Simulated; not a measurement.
# Charge state −1 of S_i (6-fold void) in ZnS (F-43m), part 2 of 2

Wanted: the geometry of S_i (6-fold void) at charge −1 in ZnS (F-43m), and the states that it brings. We take a cell of 54 host atoms with 1 S put in.

Plane-wave PAW DFT, r2SCAN; relaxation and single points of a defect supercell at fixed charge in a uniform background.

So far: Set-up; Relaxation, r2SCAN.

## 3. Single point

Level of this step: plane-wave PAW DFT, r2SCAN; single point of a charged defect supercell on the structure relaxed with r2SCAN; PAW set soft_1.

Defect states can disperse in a cell of this size, so the energy is taken again at a 2×2×2 shifted mesh, on the relaxed structure. This run also reports how far each state near the gap is spread, and the spin density at the nuclei.

The sampling is now a 2×2×2 shifted mesh.

File qm1_M1.point/input.yaml:

```yaml
crystal:
  checkpoint: "../qm1_M1.relax.run"
  host: checkpoint
total_charge: -1
basis:
  ecutwfc: 500
  xc_grid: 2
hamiltonian:
  xc: r2scan
  pseudopotentials: { kind: paw, paw: { folder: soft_1 } }
kpoints:
  mp_grid: { grid: [2, 2, 2], shift: [0.5, 0.5, 0.5] }
magnetization:
  spin_polarized: true
  initial_magnetization: 1
  spin_locking: { lock_magnetization: hard }
scf:
  occupations: { method: fermi_dirac, width: 0.01 }
  max_iter: 60
output:
  forces: true
  eigenvalues: true
  charged_corrections:
    epsilon: 6.09
    static_epsilon: 9.21
    defect_position: [0.125, 0.291667, 0.791667]
  eigenstates: { localisation: true }
  populations: true
  efg: {}
  band_densities: [{ bands: [v1, v1] }, { bands: [c1, c1] }]
  write_density: true
  write_potential: true
  volumetric_format: npy
  elf: true
checkpoint:
  read: "../qm1_M1.relax.run"
  write: "../qm1_M1.point.run"
  compress: false
  write_wavefunctions: false
  write_every: 100000
```

Run with:

```
dft run input.yaml --threads 8 --pin off --max-ram 15073MiB --backend cpu --events-out ev --progress --plain --runs-dir out
```

Numbers of over 12 decimals in the logs are rounded to 6 here.

Output:

```text
[...]
crystal.checkpoint: the structure is that of <dir>, a `relax` run, at its step 11: its result, under r2scan at a charge of -1 e; 55 atoms read, 0 with a starting moment; crystal.structure_sha256 for this input is
[...]
Crystal: 55 atoms, lattice volume = 1057.178 Å³
Basis set: ecut = 500 eV, 26813 PW (Γ), exchange–correlation on 180×180×180 points (8 copies of the dense FFT grid, shifted against one another)
Bands: 302, of which v1, the nominal top of the filled ones, is band 247 counted from 1 (246 counted from 0)
Symmetry: 1 space group operations
[...]
k-points: 4 of 8 (time reversal used)
[...]
Stability of the state it starts from, as read at its close in the collinear treatment: not read, because the mixer in use, unlike msr1, does not test its closes by its own steps (another_mixer); its run was given moments
Starting moments: Σ|m| = 1 μB on 55 of 55 sites; this step starts from the density that it was given
[...]
SCF iter  12: F=-115197.346875 eV  HF=-115197.346875 eV  |F-HF|=6.98e-10  |Δ(HF+E_count)|=   1.13e-8  Δρ=6.43e-7 (↑6.27e-7 ↓6.43e-7)  dr2=1.25e-8  dr2_τ=1.73e-10  dr2_m=1.59e-10  M=1.000 μB ∫|m|=1.166 μB  ethr=5.05e-12  ⟨swp⟩=8.0  Hψ=15972  notcnv=0
SCF 1 converged in 12 iterations: F = -115197.346875 eV  dr2 = 1.25e-8
[...]
this state was not tested for a lower state beside it, because the mixer in use, unlike msr1, does not test its closes by its own steps (another_mixer; see scf.mixing.algorithm and scf.lower_state_search)
SCF converged after 12 iterations
Magnetization: 1.0000 μB (247.0000 up, 246.0000 down)
Absolute magnetization: 1.1699 μB (∫|ρ↑−ρ↓|, with the PAW one-centre terms)
[...]
Per-site moments (μB) at R_I (Å): [(0.00136621, 0.927162), (0.00702061, 0.944295), (4.71340256144645e-5, 0.957364), [... 52 left out ...]
Free energy (F): -115197.346875 eV
[...]
Internal energy: -115197.346875 eV  (E = F + TS)
E sigma→0 (E₀):  -115197.346875 eV
Fermi energy:    8.183587 (↑ 8.383024, ↓ 7.610030) eV
[...]
--- Forces (eV/Å), atoms counted from 1 ---
  atom   1  Zn     0.01025549     0.02663005     0.02629633
  atom   2  S     -0.02765235    -0.01731341    -0.01736039
  [... 1 atom left out ...]
  atom   4  S     -0.06784018    -0.08927940    -0.00334413
  [... 1 atom left out ...]
  atom   6  S     -0.05027603    -0.09159584    -0.02173378
  atom   7  Zn    -0.00246552     0.00401032     0.01706775
  [... 2 atoms left out ...]
  atom  10  S     -0.00560882     0.00979612    -0.01067198
  atom  11  Zn    -0.01829068     0.03040897     0.05933110
  [... 5 atoms left out ...]
  atom  17  Zn     0.03019511     0.01558387     0.01636331
  atom  18  S     -0.04912782     0.00030999    -0.04493397
  [... 10 atoms left out ...]
  atom  29  Zn    -0.01314607     0.02762407     0.01630449
  [... 12 atoms left out ...]
  atom  42  S     -0.07955842     0.02832211     0.11142524
  [... 12 atoms left out ...]
  atom  55  S      0.15336920     0.08809590    -0.08606047
  max |Σ_I F_I| component: 6.85e-4 eV/Å
--- PAW observables at the nuclei: V_zz in 10²¹ V/m², potentials from the cell's mean, atoms counted from 1 ---
  [... 6 lines on atoms farther from the defect left out ...]
  atom   4  S  V_zz =    -3.836598   η = 0.7980   by run symmetry: allowed
            electrostatic potential = -1633.621361 V   contact ρ = 19867.081917 e/Å³   contact ρ_s (e/Å³): all electrons +1.002487, valence +0.969640
  [... 2 lines on atoms farther from the defect left out ...]
  atom   6  S  V_zz =    -3.407424   η = 0.6313   by run symmetry: allowed
[...]
atom   7  Zn V_zz =    -4.489763   η = 0.1591   by run symmetry: allowed
[...]
atom  10  S  V_zz =    -1.581050   η = 0.1387   by run symmetry: allowed
[...]
atom  11  Zn V_zz =    -6.466847   η = 0.8067   by run symmetry: allowed
[...]
atom  17  Zn V_zz =    +1.440342   η = 0.4810   by run symmetry: allowed
[...]
atom  18  S  V_zz =    -0.925142   η = 0.0961   by run symmetry: allowed
[...]
atom  29  Zn V_zz =    +2.826255   η = 0.1721   by run symmetry: allowed
[...]
atom  42  S  V_zz =    -7.536071   η = 0.8361   by run symmetry: allowed
[...]
atom  55  S  V_zz =   +13.847513   η = 0.8838   by run symmetry: allowed
[...]
--- Charged-cell corrections in eV (Makov–Payne, q = -1.000 e, ε = 6.090 of the electrons, 9.210 with the ions) ---
[...]
E_corr1          = +0.335193  (monopole, q²α_M/2εL)
  F Makov-Payne    = n/a  (the rows are of the electrons' constant alone; dft place-levels tells what screens the charge)
[...]
--- Band table (eV; the first three rows and the last of 8) ---
[...]
[... further k-points left out ...]
--- Löwdin populations: 55 sites ---
  site symbol       q [e]    m [muB]
     0     Zn     10.6658    -0.0012
     1      S      7.1366     0.0074
  [... 1 atom left out ...]
     3      S      7.1165     0.0810
  [... 1 atom left out ...]
     5      S      7.1315     0.0329
     6     Zn     10.6575     0.0036
  [... 2 atoms left out ...]
     9      S      7.1366     0.0071
    10     Zn     10.6725    -0.0005
  [... 5 atoms left out ...]
    16     Zn     10.6769     0.0000
    17      S      7.1046     0.0007
  [... 10 atoms left out ...]
    28     Zn     10.6823     0.0180
  [... 12 atoms left out ...]
    41      S      6.9336     0.4132
  [... 12 atoms left out ...]
    54      S      6.9326     0.3395
  spilling = 0.010976 (of n_electrons = 493.000000)
--- Band densities, each state counted as filled ---
  window                                       electrons  max residual (eV)  cut levels
  bands: [v1, v1]                    1.000000 + 1.000000             2.3e-4           0
  bands: [c1, c1]                    1.000000 + 1.000000             2.8e-4           0
```

Elapsed: 5.8 min, on 8 threads of Arm Neoverse V1, shared host; peak memory 13 GiB; 44 min of CPU time.

The column dr2 measures how far the density is from self-consistency, as an energy; F and HF (Harris–Foulkes) agree once it is small.

Under r2SCAN at a 2×2×2 shifted mesh the largest force component on this structure is 0.15 eV/Å, so it isn't at rest in these settings.

From eigenstates.tsv, first k-point; energies on the run's zero. The participation number counts the atoms that a state is spread over, of 55; bands count from 0.

| spin | band | energy (eV) | occupation | participation | largest share on | share |
| --- | --- | --- | --- | --- | --- | --- |
| down | 240 | 5.357 | 1.00 | 33.6 | S42 | 0.08 |
| down | 241 | 5.463 | 1.00 | 26.6 | S42 | 0.12 |
| down | 242 | 5.705 | 1.00 | 27.4 | S42 | 0.10 |
| down | 243 | 5.763 | 1.00 | 27.8 | S42 | 0.11 |
| down | 244 | 6.199 | 1.00 | 4.0 | S55 | 0.48 |
| down | 245 | 6.445 | 1.00 | 8.0 | S55 | 0.25 |
| down | 246 | 8.647 | 0.00 | 6.7 | S42 | 0.28 |
| down | 247 | 8.897 | 0.00 | 51.7 | Zn51 | 0.03 |
| down | 248 | 9.619 | 0.00 | 45.8 | Zn37 | 0.03 |
| down | 249 | 9.742 | 0.00 | 43.6 | Zn53 | 0.05 |
| down | 250 | 9.839 | 0.00 | 41.9 | Zn27 | 0.05 |
| up | 241 | 5.369 | 1.00 | 23.0 | S42 | 0.15 |
| up | 242 | 5.649 | 1.00 | 33.1 | S42 | 0.07 |
| up | 243 | 5.715 | 1.00 | 34.5 | S42 | 0.06 |
| up | 244 | 6.088 | 1.00 | 4.2 | S55 | 0.47 |
| up | 245 | 6.323 | 1.00 | 8.3 | S55 | 0.24 |
| up | 246 | 7.833 | 1.00 | 6.0 | S42 | 0.28 |
| up | 247 | 8.886 | 0.00 | 51.4 | Zn51 | 0.03 |
| up | 248 | 9.613 | 0.00 | 46.0 | Zn37 | 0.03 |
| up | 249 | 9.733 | 0.00 | 43.6 | Zn53 | 0.05 |
| up | 250 | 9.829 | 0.00 | 41.7 | Zn27 | 0.05 |
| up | 251 | 9.889 | 0.00 | 45.4 | Zn23 | 0.06 |

Under r2SCAN at the first k-point of a 2×2×2 shifted mesh, the highest filled state is spin up, spread over 6 of 55 atoms, and the lowest empty one, 0.81 eV above it, is spin down, spread over 7 of 55 atoms.

Valence electrons by atom (Löwdin), nearest atoms first, with the excess over far atoms of the same element, which can also hold differences between inequivalent host sites (the log counts sites from 0):

| atom | distance from the centre (Å) | electrons | excess |
| --- | --- | --- | --- |
| S55 | 0.51 | 6.933 | -0.208 |
| Zn29 | 1.95 | 10.682 | 0.005 |
| Zn7 | 2.33 | 10.658 | -0.020 |
| Zn11 | 2.45 | 10.673 | -0.005 |
| S6 | 2.56 | 7.132 | -0.009 |
| S4 | 2.65 | 7.117 | -0.024 |
| S42 | 2.92 | 6.934 | -0.207 |
| S18 | 3.41 | 7.105 | -0.036 |

The largest moments in the atoms' spheres: S42 0.25, S55 0.20, S4 0.06, S20 0.03, Zn29 0.03, S6 0.02 μB.

Contact couplings A = (2/3) μ0 ge μB gN μN ρs / (2S h), for each element's most abundant magnetic isotope:

| atom | isotope | distance from the centre (Å) | contact spin density (e/Å³) | A (MHz) |
| --- | --- | --- | --- | --- |
| S42 | 33S | 2.92 | 1.72 | 87.8 |
| S55 | 33S | 0.51 | 1.33 | 67.9 |
| Zn29 | 67Zn | 1.95 | 1.33 | 55.4 |
| S4 | 33S | 2.65 | 1.00 | 51.0 |
| S20 | 33S | 5.82 | 0.578 | 29.4 |
| Zn27 | 67Zn | 4.66 | 0.547 | 22.7 |
| Zn7 | 67Zn | 2.33 | 0.256 | 10.6 |
| Zn43 | 67Zn | 4.51 | -0.237 | -9.8 |
| Zn11 | 67Zn | 2.45 | -0.171 | -7.1 |
| S10 | 33S | 3.46 | 0.130 | 6.6 |

Spin density in the ac plane at fractional y = 0.292, through the centre, with atoms of S and Zn within 0.45 Å of it.

Ten even steps from '0' (-0.01 e/Å³) to '9' (0.19 e/Å³), each cell a mean:
```
00000000000000000000000000146300
12100000000000000000000000135300
56410000011000000000000000011101
69500000000000000000000000000001
34112210000000000000000000000001
11049742100000000000000000000000
00015642100000000000000000000000
00001111001000000000000000000000
00000000000000000000000000000000
00000011100000000000000000000000
00000012221000000000000000000000
00000000011000000000000000000000
00000000000000000000000000000000
00000000010000000000000000000000
00000000000000000000000000000000
00000000000000000000000000000000
00000000000000011100000000000000
00000000000000000000000000000000
00000000000000000001100000000000
00000000000000000011100000000000
00000000000000000000000000000000
00000000000000000000000000000000
00000000000000000000000000000000
00000000000000000000000000022100
```
Columns run along a (11.4 Å), rows up along c (11.4 Å). Atoms in or near the plane, at fractional coordinates: S at (0.25, 0.25), S at (0.28, 0.54), S at (0.27, 0.93), Zn at (0.01, 0.01), Zn at (0.00, 0.33), S at (0.58, 0.25), S at (0.57, 0.59), S at (0.59, 0.91), Zn at (0.34, 0.00), Zn at (0.31, 0.68), S at (0.92, 0.26), S at (0.91, 0.58), Zn at (0.67, 0.34), Zn at (0.66, 0.66) and more.

Electrostatic potential energy in the ac plane at fractional y = 0.292, through the centre, with atoms of S and Zn within 0.45 Å of it. With pseudopotentials it is smooth inside the atoms' cores, unlike the true potential.

Ten even steps from '0' (-41 eV) to '9' (11 eV), each cell a mean:
```
42368853477323787567742478645898
87789841027877885113687889877899
76789984115899997200389999999998
31137998767999999742479999999998
51323899888999999988789999999999
85211688545899999998678999999999
77756897300279999986213799999987
12589999610038998887200379999984
10158999863247885468620268755785
52258875688888973014786678721257
88789851137999996201689999851026
89999973014899999744689999986446
99999998545899999988899999999888
78999999888899999997568999999876
13799999975579999996102699999851
00379999862026999997200269888861
21378755784103786457731268744576
87788610268645784013787788730147
99999830027988996200489999962026
99999985347999999743589999998657
99999999888999999988889999999988
57999999976789999998779999999975
01689999851137999986224888889861
00279988872003899997300477557873
```
Columns run along a (11.4 Å; values clipped at the 3rd and 97th percentile), rows up along c (11.4 Å). Atoms in or near the plane, at fractional coordinates: S at (0.25, 0.25), S at (0.28, 0.54), S at (0.27, 0.93), Zn at (0.01, 0.01), Zn at (0.00, 0.33), S at (0.58, 0.25), S at (0.57, 0.59), S at (0.59, 0.91), Zn at (0.34, 0.00), Zn at (0.31, 0.68), S at (0.92, 0.26), S at (0.91, 0.58), Zn at (0.67, 0.34), Zn at (0.66, 0.66) and more.

ELF in the ac plane at fractional y = 0.292, through the centre, with atoms of S and Zn within 0.45 Å of it. It is the smooth field of the valence electrons, not physical close to the nuclei.

Values, 13 rows by 16 columns, each cell a mean:
```
0.21 0.15 0.59 0.78 0.70 0.41 0.13 0.46 0.81 0.72 0.41 0.14 0.44 0.83 0.76 0.33
0.70 0.64 0.33 0.66 0.74 0.79 0.32 0.31 0.77 0.55 0.81 0.41 0.16 0.45 0.43 0.42
0.62 0.20 0.69 0.29 0.40 0.52 0.25 0.04 0.31 0.60 0.64 0.41 0.06 0.03 0.07 0.43
0.39 0.61 0.64 0.33 0.08 0.06 0.13 0.28 0.32 0.17 0.09 0.12 0.18 0.34 0.23 0.18
0.05 0.13 0.28 0.42 0.29 0.08 0.15 0.70 0.81 0.64 0.16 0.07 0.35 0.82 0.75 0.33
0.29 0.14 0.52 0.81 0.73 0.58 0.18 0.58 0.72 0.60 0.69 0.22 0.29 0.81 0.56 0.75
0.51 0.12 0.31 0.73 0.68 0.82 0.40 0.12 0.57 0.77 0.72 0.32 0.07 0.39 0.74 0.78
0.15 0.12 0.12 0.22 0.41 0.44 0.27 0.10 0.16 0.18 0.13 0.14 0.14 0.20 0.20 0.16
0.03 0.16 0.64 0.66 0.32 0.08 0.11 0.48 0.73 0.48 0.09 0.05 0.33 0.77 0.66 0.21
0.28 0.18 0.75 0.63 0.71 0.37 0.13 0.48 0.73 0.58 0.62 0.18 0.30 0.83 0.57 0.73
0.57 0.12 0.41 0.75 0.76 0.73 0.23 0.22 0.68 0.73 0.82 0.34 0.09 0.44 0.77 0.83
0.22 0.11 0.09 0.24 0.38 0.32 0.17 0.06 0.16 0.34 0.36 0.19 0.34 0.36 0.24 0.27
0.03 0.13 0.53 0.60 0.31 0.06 0.10 0.30 0.48 0.26 0.08 0.14 0.65 0.83 0.58 0.12
```
Columns run along a (11.4 Å), rows up along c (11.4 Å). Atoms in or near the plane, at fractional coordinates: S at (0.25, 0.25), S at (0.28, 0.54), S at (0.27, 0.93), Zn at (0.01, 0.01), Zn at (0.00, 0.33), S at (0.58, 0.25), S at (0.57, 0.59), S at (0.59, 0.91), Zn at (0.34, 0.00), Zn at (0.31, 0.68), S at (0.92, 0.26), S at (0.91, 0.58), Zn at (0.67, 0.34), Zn at (0.66, 0.66) and more.

From the caveats of place-levels on the r2SCAN run of this state at a 2×2×2 shifted mesh, each cut to its opening words:

- charge −1 (1 μB): it parts from the run at its places by a charge that spreads by about 1.9 Å along one vector (1.6 Å or more is wide), by its potential at epsilon 6.09, taken [...]
- charge −1 (1 μB): its alignment with the host at atomic sites is doubtful: the mean over the far sites moves by +0.0839 eV from their farther parts to their nearer, more than [...]
- charge −1 (1 μB): flagged: stability check not made

## 4. Summary of results

```yaml
charge: −1
total_moment: 1.00 μB, locked in the input
energy_gained_in_the_first_finished_relaxation_of_this_state_as_set_up: 4.46 eV, from the start as set up
largest_displacement_from_the_places_given_at_the_start: 0.91 Å
neighbours_of_s55: Zn 2.19, Zn 2.32, Zn 2.44, S 2.50, S 2.80, S 2.94 Å
highest_filled_state_at_the_first_k_point: spin up, spread over 6 of 55 atoms
lowest_empty_state_at_the_first_k_point: 0.81 eV above it, spin down, spread over 7 of 55 atoms
largest_moment_in_an_atom_s_sphere: 0.25 μB on S42
```

What this shows: At charge −1 the cell relaxes by 4.46 eV from its start (a figure that depends in part on that start) in its first finished relaxation; after the last one (r2SCAN) atoms stand up to 0.91 Å from the places given at the start; at the first k-point the highest filled state is spread over 6 of 55 atoms and the lowest empty one lies 0.81 eV above it. place-levels (r2SCAN) holds charge −1 at 1 μB, and puts (0/−1) at 3.34 eV (no change of the lowest state) and (−1/−2) at 2.29 eV (no change of the lowest state) above the valence top, with a gap of 2.70 eV. The energy fell by 4.460 eV from the randomly displaced start; against the sites as typed, S42 ends farthest off, by 0.91 Å, once the mean shift is taken out. Against a neutral run at the same places, place-levels reads the difference in charge as wide (1.95 Å where it is widest against the cell, wide from 1.62 Å); the carrier so read can be that of either run. Keep in mind: r2SCAN makes the gap too small and tends to spread out bound carriers; force components of up to 0.15 eV/Å remain in a run at the final settings.

[Logs are printed without paths, hosts, clocks, repeated set-up lines and the standing remarks that a program may print on its own settings, such as how far it seeks lower states.]

[Hosts, paths, dates, database ids (printed as entryN), source tags and the programs' standing remarks are cut or masked in the printed files.]

[A defect's name tells the site on which it was built; relaxed atoms can leave that site.]

[For some hosts the program warned that the k-mesh of the response run may be too coarse for force constants and the static dielectric constant; such warnings are not shown here.]
